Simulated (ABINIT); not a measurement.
# A GW run on CaS (Oldhamite) in ABINIT, with inputs changed

What do changed inputs do to GW on CaS (Oldhamite)?

Method: PBE and many-body steps on it, plane waves, in ABINIT 10.8.3.

The database entry behind the starting cell differs from later determinations by our own check (0.1 to 0.3 % short, probably kX units), so it need not match the best structure at ambient conditions.

## 1. Set-up

Symmetry: Fm-3m, No. 225, cubic system. The conventional cell has a = 5.686 Å, b = 5.686 Å, c = 5.686 Å, α = 90.00°, β = 90.00°, γ = 90.00°. Ca has 6 S at 2.84 Å nearest. Nearest to S lie 6 Ca at 2.84 Å. Farther neighbours and most contacts between anions are not listed.

The cell and positions come from the Crystallography Open Database and are kept as given unless a step says otherwise.

## 2. Screening, 4×4×4 mesh, 180 bands, screening to 217.7 eV

This step: ABINIT 10.8.3; RPA screening on PBE, plane waves, norm-conserving pseudopotentials.

The RPA dielectric matrix is built and inverted for each q.

File run.abi:

```
acell 3*1.0 Angstrom
rprim 
  -0.000000000000 2.843000000000 2.843000000000
  2.843000000000 0.000000000000 2.843000000000
  2.843000000000 2.843000000000 0.000000000000
ntypat 2
znucl 20 16
natom 2
typat 1 2
xred 
  0.000000000000 0.000000000000 0.000000000000
  0.500000000000 0.500000000000 0.500000000000
pp_dirpath "pseudos"
pseudos "Ca.upf, S.upf"
ecut 28
ngkpt 4 4 4
nshiftk 1
shiftk 0 0 0
kptopt 1
chksymbreak 0
istwfk *1
occopt 1
irdwfk 1
optdriver 3
nband 180
ecuteps 8
inclvkb 2
awtr 1
symchi 1
indata_prefix "in"
outdata_prefix "out"
tmpdata_prefix "tmp"
```

Launch:

```bash
OMP_NUM_THREADS=1 mpirun -n 8 abinit run.abi > log
```

Output:

```text
.Version 10.8.3 of ABINIT. v10.8.2 released Aug 2026.

 Symmetries : space group Fm -3 m (#225); Bravais cF (face-center cubic)
[... echo of the input left out ...]
== DATASET  1 ==================================================================
-   mpi_nproc: 8, omp_nthreads: 1 (-1 if OMP is not activated)

--- !DatasetInfo
iteration_state: {dtset: 1, }
dimensions: {natom: 2, nkpt: 8, mband: 180, nsppol: 1, nspinor: 1, nspden: 1, mpw: 2209, }
cutoff_energies: {ecut:  28.0, pawecutdg:  -1.0, }
electrons: {nelect:   1.60000000E+01, charge:   0.00000000E+00, occopt:   1.00000000E+00, tsmear:   1.00000000E-02, }

 SCREENING: Calculation of the susceptibility and dielectric matrices

 Based on a program developped by R.W. Godby, V. Olevano, G. Onida, and L. Reining.
 Incorporated in ABINIT by V. Olevano, G.-M. Rignanese, and M. Torrent.
.Using double precision arithmetic ; gwpc =  8

[... cell and pseudopotentials left out ...]
--------------------------------------------------------------------------------

 ==== K-mesh for the wavefunctions ====
 Number of points in the irreducible wedge :     8
[... list of points left out ...]
 Together with 48 symmetry operations and time-reversal symmetry
 yields    64 points in the full Brillouin Zone.

 ==== Q-mesh for the screening function ====
 Number of points in the irreducible wedge :     8
[... list of points left out ...]
 Together with 48 symmetry operations and time-reversal symmetry
 yields    64 points in the full Brillouin Zone.

 setmesh: FFT mesh size selected  =    27x   27x   27
          total number of points  =        19683

 vcoul_init : cutoff-mode = AUXILIARY_FUNCTION
 q-points for optical limit:   1
     1)      0.000010    0.000020    0.000030

- screening: taking advantage of time-reversal symmetry
- Maximum band index for partially occupied states nbvw = 8
- Remaining bands to be divided among processors   nbcw = 172
- Number of bands treated by each node ~21

 Number of electrons calculated from density =   16.0000; Expected =   16.0000
 average of density, n =  0.051590
 r_s =    1.6664
 omega_plasma =   21.9097 [eV]

 calculating chi0 at frequencies [eV] :
  1    0.000000E+00    0.000000E+00
  2    0.000000E+00    2.190973E+01

--------------------------------------------------------------------------------
  q-point number  1        q = ( 0.000000, 0.000000, 0.000000) [r.l.u.]
--------------------------------------------------------------------------------
[... chi0 elements left out ...]
 For q-point:  0.000010 0.000020 0.000030
  dielectric constant =   5.0402
  dielectric constant without local fields =   5.9048

  Average fulfillment of the sum rule on Im[epsilon] for q-point    1 :     81.57  [%]
[... wings left out ...]
  q-point number  2        q = ( 0.250000, 0.000000, 0.000000) [r.l.u.]
--------------------------------------------------------------------------------
[... chi0 elements left out ...]
  Average fulfillment of the sum rule on Im[epsilon] for q-point    2 :     84.62  [%]

 [... 6 further q-points ...]
```

The job ended after 10 s (8 MPI ranks of AMD EPYC 9R45, shared host; peak memory 1.4 GiB).

Numbers from this step:

```
ε∞ with local fields, on this mesh, along the program's q direction : 5.040
the same without local fields                                       : 5.905
plasma frequency                                                    : 21.91 eV
plane waves in the screening matrix                                 : 331
```

Local fields lower ε∞ by 15 %. On a Γ-centred mesh this coarse the value itself is usually too large, while a short band sum pulls it down.

## 3. Base

The self-energy is evaluated for the states that the input lists, and the levels follow from it, in one-shot runs by the linearised quasiparticle equation.

This step: G0W0 on PBE, plane waves, norm-conserving pseudopotentials.

run.abi, as its differences from that of step 2:

```diff
@@ -23,8 +23,17 @@
 irdwfk 1
-optdriver 3
+optdriver 4
 nband 180
+gwcalctyp 0
+ecutsigx 28
+symsigma 1
+nkptgw 2
+kptgw 
+  0.0000000000 0.0000000000 0.0000000000
+  0.5000000000 0.5000000000 0.0000000000
+bdgw 
+  6 11
+  7 10
 ecuteps 8
-inclvkb 2
-awtr 1
-symchi 1
+irdscr 1
+ppmodel 1
 indata_prefix "in"
```

Output:

```text
.Version 10.8.3 of ABINIT. v10.8.2 released Aug 2026.

 Symmetries : space group Fm -3 m (#225); Bravais cF (face-center cubic)
[... echo of the input left out ...]
== DATASET  1 ==================================================================
-   mpi_nproc: 8, omp_nthreads: 1 (-1 if OMP is not activated)

--- !DatasetInfo
iteration_state: {dtset: 1, }
dimensions: {natom: 2, nkpt: 8, mband: 180, nsppol: 1, nspinor: 1, nspden: 1, mpw: 2209, }
cutoff_energies: {ecut:  28.0, pawecutdg:  -1.0, }
electrons: {nelect:   1.60000000E+01, charge:   0.00000000E+00, occopt:   1.00000000E+00, tsmear:   1.00000000E-02, }

 SIGMA: Calculation of the GW corrections

 Based on a program developped by R.W. Godby, V. Olevano, G. Onida, and L. Reining.
 Incorporated in ABINIT by V. Olevano, G.-M. Rignanese, and M. Torrent.
.Using double precision arithmetic ; gwpc =  8

[... cell and pseudopotentials left out ...]
--------------------------------------------------------------------------------

 ==== K-mesh for the wavefunctions ====
 Number of points in the irreducible wedge :     8
[... list of points left out ...]
 Together with 48 symmetry operations and time-reversal symmetry
 yields    64 points in the full Brillouin Zone.

 ==== Q-mesh for screening function ====
 Number of points in the irreducible wedge :     8
[... list of points left out ...]
 Together with 48 symmetry operations and time-reversal symmetry
 yields    64 points in the full Brillouin Zone.

 vcoul_init : cutoff-mode = AUXILIARY_FUNCTION
 q-points for optical limit:   1
     1)      0.000010    0.000020    0.000030
 setmesh: FFT mesh size selected  =    40x   40x   40
          total number of points  =        64000

 Number of electrons calculated from density =   16.0000; Expected =   16.0000
 average of density, n =  0.051590
 r_s =    1.6664
 omega_plasma =   21.9097 [eV]

 === KS Band Gaps ===
  >>>> For spin  1
   Minimum direct gap =   3.1624 [eV], located at k-point      :   0.5000  0.5000  0.0000
   Fundamental gap    =   2.3533 [eV], Top of valence bands at :   0.0000  0.0000  0.0000
                                       Bottom of conduction at :   0.5000  0.5000  0.0000
 SIGMA fundamental parameters:
 PLASMON POLE MODEL  1
 number of plane-waves for SigmaX                 2133
 number of plane-waves for SigmaC and W            331
 number of plane-waves for wavefunctions          2133
 number of bands                                   180
 number of independent spin polarizations            1
 number of spinorial components                      1
 number of k-points in IBZ                           8
 number of q-points in IBZ                           8
 number of symmetry operations                      48
 number of k-points in BZ                           64
 number of q-points in BZ                           64
 number of frequencies for dSigma/dE                 9
 frequency step for dSigma/dE [eV]                0.25
 number of omega for Sigma on real axis              0
 max omega for Sigma on real axis  [eV]           0.00
 zcut for avoiding poles [eV]                     0.10

 EPSILON^-1 parameters (SCR file):
 dimension of the eps^-1 matrix on file            331
 dimension of the eps^-1 matrix used               331
 number of plane-waves for wavefunctions          2133
 number of bands                                   180
 number of q-points in IBZ                           8
 number of frequencies                               2
 number of real frequencies                          1
 number of imag frequencies                          1

 matrix elements of self-energy operator (all in [eV])

 Perturbative Calculation

--- !SelfEnergy_ee
iteration_state: {dtset: 1, }
kpoint     : [   0.000,    0.000,    0.000, ]
spin       : 1
KS_gap     :    4.163
QP_gap     :    6.555
Delta_QP_KS:    2.392
data: !SigmaeeData |
     Band     E0 <VxcDFT>   SigX SigC(E0)      Z dSigC/dE  Sig(E)    E-E0       E
        6   4.216 -13.125 -16.180   1.590   0.782  -0.279 -14.270  -1.146   3.070
        7   4.216 -13.125 -16.180   1.590   0.782  -0.279 -14.270  -1.146   3.070
        8   4.216 -13.125 -16.180   1.590   0.782  -0.279 -14.270  -1.146   3.070
        9   8.379 -12.199  -6.191  -4.467   0.809  -0.236 -10.952   1.246   9.625
       10   8.379 -12.199  -6.191  -4.467   0.809  -0.236 -10.952   1.246   9.625
       11   8.379 -12.199  -6.191  -4.467   0.809  -0.236 -10.952   1.246   9.625

--- !SelfEnergy_ee
iteration_state: {dtset: 1, }
kpoint     : [   0.500,    0.500,    0.000, ]
spin       : 1
KS_gap     :    3.162
QP_gap     :    5.155
Delta_QP_KS:    1.992
data: !SigmaeeData |
     Band     E0 <VxcDFT>   SigX SigC(E0)      Z dSigC/dE  Sig(E)    E-E0       E
        7   3.407 -12.649 -16.057   1.832   0.780  -0.282 -13.878  -1.229   2.177
        8   3.407 -12.649 -16.057   1.832   0.780  -0.282 -13.878  -1.229   2.177
        9   6.569 -10.200  -5.414  -3.854   0.818  -0.222  -9.437   0.763   7.332
       10   9.816 -15.059  -8.130  -4.727   0.801  -0.248 -13.295   1.764  11.580

== END DATASET(S) ==============================================================
================================================================================

 -outvars: echo values of variables after computation  --------
           etotal      0.0000000000E+00
            nband         180
             nkpt           8
          spgroup         225
 [... the other variables as echoed above ...]

 Calculation completed.
```

The job ended after 9.5 s (8 MPI ranks; peak memory 1.6 GiB).

This step gave:

```yaml
g0w0_gap_on_the_points_computed: 4.262 eV
starting_gap_on_the_mesh: 2.353 eV
k_of_the_valence_top: 0, 0, 0
k_of_the_conduction_bottom: 0.5, 0.5, 0
z_at_the_valence_top: 0.782
z_at_the_conduction_bottom: 0.818
least_direct_g0w0_gap_on_the_computed_points: 5.155 eV
```

The gap on the mesh goes from 2.35 eV to 4.26 eV, a correction of +1.91 eV.

## 4. Smaller part of the screening matrix

run.abi, as its differences from that of step 3:

```diff
@@ -35,3 +35,3 @@
   7 10
-ecuteps 8
+ecuteps 2
 irdscr 1
```

Output:

```text
.Version 10.8.3 of ABINIT. v10.8.2 released Aug 2026.

 Symmetries : space group Fm -3 m (#225); Bravais cF (face-center cubic)
[... echo of the input left out ...]
== DATASET  1 ==================================================================
-   mpi_nproc: 8, omp_nthreads: 1 (-1 if OMP is not activated)

--- !DatasetInfo
iteration_state: {dtset: 1, }
dimensions: {natom: 2, nkpt: 8, mband: 180, nsppol: 1, nspinor: 1, nspden: 1, mpw: 2209, }
cutoff_energies: {ecut:  28.0, pawecutdg:  -1.0, }
electrons: {nelect:   1.60000000E+01, charge:   0.00000000E+00, occopt:   1.00000000E+00, tsmear:   1.00000000E-02, }

 SIGMA: Calculation of the GW corrections

 Based on a program developped by R.W. Godby, V. Olevano, G. Onida, and L. Reining.
 Incorporated in ABINIT by V. Olevano, G.-M. Rignanese, and M. Torrent.
.Using double precision arithmetic ; gwpc =  8

[... cell and pseudopotentials left out ...]
--------------------------------------------------------------------------------

 ==== K-mesh for the wavefunctions ====
 Number of points in the irreducible wedge :     8
[... list of points left out ...]
 Together with 48 symmetry operations and time-reversal symmetry
 yields    64 points in the full Brillouin Zone.

 ==== Q-mesh for screening function ====
 Number of points in the irreducible wedge :     8
[... list of points left out ...]
 Together with 48 symmetry operations and time-reversal symmetry
 yields    64 points in the full Brillouin Zone.

 vcoul_init : cutoff-mode = AUXILIARY_FUNCTION
 q-points for optical limit:   1
     1)      0.000010    0.000020    0.000030
 setmesh: FFT mesh size selected  =    40x   40x   40
          total number of points  =        64000

 Number of electrons calculated from density =   16.0000; Expected =   16.0000
[...]
number of omega for Sigma on real axis              0
 max omega for Sigma on real axis  [eV]           0.00
 zcut for avoiding poles [eV]                     0.10

 EPSILON^-1 parameters (SCR file):
 dimension of the eps^-1 matrix on file            331
 dimension of the eps^-1 matrix used                51
 number of plane-waves for wavefunctions          2133
 number of bands                                   180
 number of q-points in IBZ                           8
 number of frequencies                               2
 number of real frequencies                          1
 number of imag frequencies                          1

 matrix elements of self-energy operator (all in [eV])

 Perturbative Calculation

--- !SelfEnergy_ee
iteration_state: {dtset: 1, }
kpoint     : [   0.000,    0.000,    0.000, ]
spin       : 1
KS_gap     :    4.163
QP_gap     :    6.308
Delta_QP_KS:    2.145
data: !SigmaeeData |
     Band     E0 <VxcDFT>   SigX SigC(E0)      Z dSigC/dE  Sig(E)    E-E0       E
        6   4.216 -13.125 -16.180   2.032   0.792  -0.263 -13.935  -0.810   3.406
        7   4.216 -13.125 -16.180   2.032   0.792  -0.263 -13.935  -0.810   3.406
        8   4.216 -13.125 -16.180   2.032   0.792  -0.263 -13.935  -0.810   3.406
[...]
--- !SelfEnergy_ee
iteration_state: {dtset: 1, }
kpoint     : [   0.500,    0.500,    0.000, ]
spin       : 1
KS_gap     :    3.162
QP_gap     :    4.895
Delta_QP_KS:    1.733
data: !SigmaeeData |
     Band     E0 <VxcDFT>   SigX SigC(E0)      Z dSigC/dE  Sig(E)    E-E0       E
[...]
9   6.569 -10.200  -5.414  -3.811   0.821  -0.217  -9.399   0.801   7.370
       10   9.816 -15.059  -8.130  -4.525   0.809  -0.236 -13.115   1.945  11.761

== END DATASET(S) ==============================================================
================================================================================

 -outvars: echo values of variables after computation  --------
           etotal      0.0000000000E+00
            nband         180
             nkpt           8
          spgroup         225
 [... the other variables as echoed above ...]

 Calculation completed.
```

The job ended after 2.5 s (8 MPI ranks; peak memory 0.14 GiB; 18 s of CPU time).

Numbers from this step:

* G0W0 gap on the points computed: 3.964 eV
* starting gap on the mesh: 2.353 eV
* k of the valence top: 0, 0, 0
* k of the conduction bottom: 0.5, 0.5, 0
* Z at the valence top: 0.792
* Z at the conduction bottom: 0.821
* least direct G0W0 gap on the computed points: 4.895 eV

## 5. No symmetry in the self-energy

run.abi, as its differences from that of step 4:

```diff
@@ -27,3 +27,3 @@
 ecutsigx 28
-symsigma 1
+symsigma 0
 nkptgw 2
@@ -35,3 +35,3 @@
   7 10
-ecuteps 2
+ecuteps 8
 irdscr 1
```

Output:

```text
.Version 10.8.3 of ABINIT. v10.8.2 released Aug 2026.

 Symmetries : space group Fm -3 m (#225); Bravais cF (face-center cubic)
[... echo of the input left out ...]
== DATASET  1 ==================================================================
-   mpi_nproc: 8, omp_nthreads: 1 (-1 if OMP is not activated)

--- !DatasetInfo
iteration_state: {dtset: 1, }
dimensions: {natom: 2, nkpt: 8, mband: 180, nsppol: 1, nspinor: 1, nspden: 1, mpw: 2209, }
cutoff_energies: {ecut:  28.0, pawecutdg:  -1.0, }
[...]
Band     E0 <VxcDFT>   SigX SigC(E0)      Z dSigC/dE  Sig(E)    E-E0       E
[...]
9   6.569 -10.200  -5.414  -3.854   0.818  -0.222  -9.437   0.763   7.332
       10   9.816 -15.059  -8.130  -4.727   0.801  -0.248 -13.295   1.764  11.580

== END DATASET(S) ==============================================================
================================================================================

 -outvars: echo values of variables after computation  --------
           etotal      0.0000000000E+00
            nband         180
             nkpt           8
          spgroup         225
 [... the other variables as echoed above ...]

 Calculation completed.
```

It took 49 s on 8 MPI ranks; peak memory 1.6 GiB; 6.5 min of CPU time.

Numbers from this step:

* G0W0 gap on the points computed: 4.262 eV
* starting gap on the mesh: 2.353 eV
* k of the valence top: 0, 0, 0
* k of the conduction bottom: 0.5, 0.5, 0
* least direct G0W0 gap on the computed points: 5.154 eV

Against G0W0 in ABINIT (4×4×4 mesh, 180 bands, screening to 217.7 eV, Godby-Needs plasmon pole), the gap moves by +0.000 eV.

(Continued in part 2 of 2.)

[Paths, hosts, dates, memory and timing lines, banners, echoed tables and standing remarks are left out of the program output.]

[Logs are printed without paths, hosts, clocks, repeated set-up lines and the standing remarks that a program may print on its own settings, such as how far it seeks lower states.]

[Runs of the session that timed out or met a known fault of the program may be left out.]

[Hosts, paths, dates, database ids (printed as entryN), source tags and the programs' standing remarks are cut or masked in the printed files.]

[G0W0 gaps are taken among the corrected bands and points alone; a level outside them can change the order at an edge.]

[Where the unnamed code stands beside ABINIT at settings called matched, ABINIT's density can come from a denser mesh and the files from another edition; pairs whose starting gaps differed by over 0.03 eV were left out, so agreement reads better than it is.]
